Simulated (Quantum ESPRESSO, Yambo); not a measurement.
# Mg2Ge (Fm-3m): a self-consistent loop beyond G0W0, cycle by cycle, part 2 of 2

How far does self-consistency move the gap of Mg2Ge (Fm-3m)?

Quantum ESPRESSO 7.5 and Yambo 5.3.0; PBE and many-body steps on it, plane waves. Known limits of the many-body steps: not at the basis limit; no spin-orbit coupling; coarse k mesh.

So far. Step 5 (evGW0, cycle 1): Against G0W0 in Yambo (4×4×4 mesh, 116 bands, screening to 149.7 eV, Godby-Needs plasmon pole), the gap moves by +0.031 eV. Step 6 (evGW0, cycle 2): Against the cycle before, the gap moves by +0.003 eV.

The database entry behind the starting cell differs from later determinations by our own check (0.1 to 0.3 % short, probably kX units), so it need not match the best structure at ambient conditions.

### Step 7. evGW, cycle 1

This step: evGW on PBE, plane waves, norm-conserving pseudopotentials.

Input file gw5.in:

```
HF_and_locXC
gw0
dyson
ppa
em1d
rim_cut
RandQpts= 1000000
RandGvec= 1 RL
EXXRLvcs= 116 Ry
VXCRLvcs= 464 Ry
Chimod= "HARTREE"
% BndsRnXp
 1 | 116 |
%
NGsBlkXp= 11 Ry
% LongDrXp
 1 | 1 | 1 |
%
% GbndRnge
 1 | 116 |
%
DysSolver= "n"
ExtendOut
PPAPntXp= 27.21138 eV
% QPkrange
 1 | 8 | 18 | 26 |
%
GfnQPdb= "E < ./gw2/ndb.QP"
XfnQPdb= "E < ./gw2/ndb.QP"
```

Run with:

```console
> OMP_NUM_THREADS=1 mpirun -n 4 yambo -F gw5.in -J gw5 -C gw5 > gw5.log
```

The log of the run:

```text
 Yambo, version 5.3.0

 [02] CORE Variables Setup
 =========================

  [... cell, symmetries and grids as in the set-up ...]

  [02.05] Energies & Occupations
  ==============================

  [X] === General ===
  [X] Electronic Temperature                        :  0.000000  0.000000 [eV K]
  [X] Bosonic    Temperature                        :  0.000000  0.000000 [eV K]
  [X] Finite Temperature mode                       : no
  [X] El. density                                   :  0.64752E+24 [cm-3]
[...]
Sx RL components                                 :   9305

   QP @ state[ 1 ] K range                          :   1   8
   QP @ state[ 1 ] b range                          :  18  26
   GF energies kind                                 : Perdew, Burke & Ernzerhof(X)+Perdew, Burke & Ernzerhof(C)+ E < ./gw2/ndb.QP + @E Fit
   GF WF`s kind                                     : Perdew, Burke & Ernzerhof(X)+Perdew, Burke & Ernzerhof(C)
   Xs energies kind                                 : Perdew, Burke & Ernzerhof(X)+Perdew, Burke & Ernzerhof(C)
   Xs WF`s kind                                     : Perdew, Burke & Ernzerhof(X)+Perdew, Burke & Ernzerhof(C)

 [15] Game Over & Game summary
```

Numbers from this step:

```yaml
quasiparticle_gap_on_the_mesh: 0.5049 eV
gap_of_the_density_functional_on_the_mesh: 0.1347 eV
k_of_the_valence_top: 0, 0, 0
k_of_the_conduction_bottom: 0, -0.5, -0.5
least_direct_quasiparticle_gap_on_the_computed_points: 1.719 eV
```

Against G0W0 in Yambo (4×4×4 mesh, 116 bands, screening to 149.7 eV, Godby-Needs plasmon pole), the gap moves by +0.075 eV.

The program's own table gives 0.563 eV, which is too large where the input levels are shifted: this version takes Σc at the unshifted level E₀, yet steps from the shifted one. The value above is the Newton step from E₀, E₀ + Z(Σc + Σx − Vxc), rebuilt from the printed columns.

### Step 8. evGW, cycle 2

gw6.in, as its differences from gw5.in of step 7:

```diff
@@ -27,3 +27,3 @@
 %
-GfnQPdb= "E < ./gw2/ndb.QP"
-XfnQPdb= "E < ./gw2/ndb.QP"
+GfnQPdb= "E < ./gw5_fix/ndb.QP"
+XfnQPdb= "E < ./gw5_fix/ndb.QP"
```

Run with:

```console
> OMP_NUM_THREADS=1 mpirun -n 4 yambo -F gw6.in -J gw6 -C gw6 > gw6.log
```

The log of the run:

```text
 Yambo, version 5.3.0

 [02] CORE Variables Setup
 =========================

  [... cell, symmetries and grids as in the set-up ...]

  [02.05] Energies & Occupations
  ==============================

  [X] === General ===
  [X] Electronic Temperature                        :  0.000000  0.000000 [eV K]
  [X] Bosonic    Temperature                        :  0.000000  0.000000 [eV K]
  [X] Finite Temperature mode                       : no
  [X] El. density                                   :  0.64752E+24 [cm-3]
[...]
Sx RL components                                 :   9305

   QP @ state[ 1 ] K range                          :   1   8
   QP @ state[ 1 ] b range                          :  18  26
   GF energies kind                                 : Perdew, Burke & Ernzerhof(X)+Perdew, Burke & Ernzerhof(C)+ E < ./gw2/ndb.QP + @E Fit+ E < ./gw5_fix/
   GF WF`s kind                                     : Perdew, Burke & Ernzerhof(X)+Perdew, Burke & Ernzerhof(C)
   Xs energies kind                                 : Perdew, Burke & Ernzerhof(X)+Perdew, Burke & Ernzerhof(C)
   Xs WF`s kind                                     : Perdew, Burke & Ernzerhof(X)+Perdew, Burke & Ernzerhof(C)

 [15] Game Over & Game summary
```

This step gave:

- quasiparticle gap on the mesh: 0.5236 eV
- gap of the density functional on the mesh: 0.1347 eV
- k of the valence top: 0, 0, 0
- k of the conduction bottom: 0, -0.5, -0.5
- least direct quasiparticle gap on the computed points: 1.743 eV

Against the cycle before, the gap moves by +0.019 eV.

The program's own table gives 0.595 eV, which is too large where the input levels are shifted: this version takes Σc at the unshifted level E₀, yet steps from the shifted one. The value above is the Newton step from E₀, E₀ + Z(Σc + Σx − Vxc), rebuilt from the printed columns.

### Step 9. evGW, cycle 3

gw7.in, as its differences from gw6.in of step 8:

```diff
@@ -27,3 +27,3 @@
 %
-GfnQPdb= "E < ./gw5_fix/ndb.QP"
-XfnQPdb= "E < ./gw5_fix/ndb.QP"
+GfnQPdb= "E < ./gw6_fix/ndb.QP"
+XfnQPdb= "E < ./gw6_fix/ndb.QP"
```

Run with:

```console
> OMP_NUM_THREADS=1 mpirun -n 4 yambo -F gw7.in -J gw7 -C gw7 > gw7.log
```

The log of the run:

```text
 Yambo, version 5.3.0

 [02] CORE Variables Setup
 =========================

  [... cell, symmetries and grids as in the set-up ...]

  [02.05] Energies & Occupations
  ==============================

  [X] === General ===
  [X] Electronic Temperature                        :  0.000000  0.000000 [eV K]
  [X] Bosonic    Temperature                        :  0.000000  0.000000 [eV K]
  [X] Finite Temperature mode                       : no
  [X] El. density                                   :  0.64752E+24 [cm-3]
[...]
Sx RL components                                 :   9305

   QP @ state[ 1 ] K range                          :   1   8
   QP @ state[ 1 ] b range                          :  18  26
   GF energies kind                                 : Perdew, Burke & Ernzerhof(X)+Perdew, Burke & Ernzerhof(C)+ E < ./gw2/ndb.QP + @E Fit+ E < ./gw5_fix/
   GF WF`s kind                                     : Perdew, Burke & Ernzerhof(X)+Perdew, Burke & Ernzerhof(C)
   Xs energies kind                                 : Perdew, Burke & Ernzerhof(X)+Perdew, Burke & Ernzerhof(C)
   Xs WF`s kind                                     : Perdew, Burke & Ernzerhof(X)+Perdew, Burke & Ernzerhof(C)

 [15] Game Over & Game summary
```

Numbers from this step:

```yaml
quasiparticle_gap_on_the_mesh: 0.5288 eV
gap_of_the_density_functional_on_the_mesh: 0.1347 eV
k_of_the_valence_top: 0, 0, 0
k_of_the_conduction_bottom: 0, -0.5, -0.5
least_direct_quasiparticle_gap_on_the_computed_points: 1.749 eV
```

Against the cycle before, the gap moves by +0.005 eV.

The program's own table gives 0.603 eV, which is too large where the input levels are shifted: this version takes Σc at the unshifted level E₀, yet steps from the shifted one. The value above is the Newton step from E₀, E₀ + Z(Σc + Σx − Vxc), rebuilt from the printed columns.

### Step 10. Side by side

| run | mesh | bands | screening cutoff (eV) | DFT gap (eV) | gap on the mesh (eV) | direct (eV) |
| --- | --- | --- | --- | --- | --- | --- |
| G0W0 | 4×4×4 | 116 | 149.7 | 0.135 | 0.430 | 1.615 |
| evGW0, cycle 1 | 4×4×4 | 116 | 149.7 | 0.135 | 0.461 | 1.674 |
| evGW0, cycle 2 | 4×4×4 | 116 | 149.7 | 0.135 | 0.464 | 1.680 |
| evGW, cycle 1 | 4×4×4 | 116 | 149.7 | 0.135 | 0.505 | 1.719 |
| evGW, cycle 2 | 4×4×4 | 116 | 149.7 | 0.135 | 0.524 | 1.743 |
| evGW, cycle 3 | 4×4×4 | 116 | 149.7 | 0.135 | 0.529 | 1.749 |

### Step 11. Summary of results

```json
{
  "G0W0": "0.430 eV",
  "evGW0, cycle 1": "0.461 eV",
  "evGW0, cycle 2": "0.464 eV",
  "evGW, cycle 1": "0.505 eV",
  "evGW, cycle 2": "0.524 eV",
  "evGW, cycle 3": "0.529 eV",
  "known limits": "not at the basis limit; no spin-orbit coupling; coarse k mesh"
}
```

evGW0 ends at 0.46 eV, +0.03 eV from G0W0, after 2 cycles; the last moved the gap by 0.003 eV. evGW ends at 0.53 eV, +0.10 eV from G0W0, after 3 cycles; the last moved the gap by 0.005 eV. Bands and cutoff are finite, so the gap is not at the basis limit. The miss can reach some tenths of an eV and take either sign; the mesh is an error of its own. The 4×4×4 mesh is coarse for this cell, which bears on the long-range parts of exchange and screening. The many-body steps are scalar-relativistic: spin-orbit coupling is not in them.

[Paths, hosts, dates, memory and timing lines, banners, echoed tables and standing remarks are left out of the program output.]

[Logs are printed without paths, hosts, clocks, repeated set-up lines and the standing remarks that a program may print on its own settings, such as how far it seeks lower states.]

[Runs of the session that timed out or met a known fault of the program may be left out.]

[Hosts, paths, dates, database ids (printed as entryN), source tags and the programs' standing remarks are cut or masked in the printed files.]
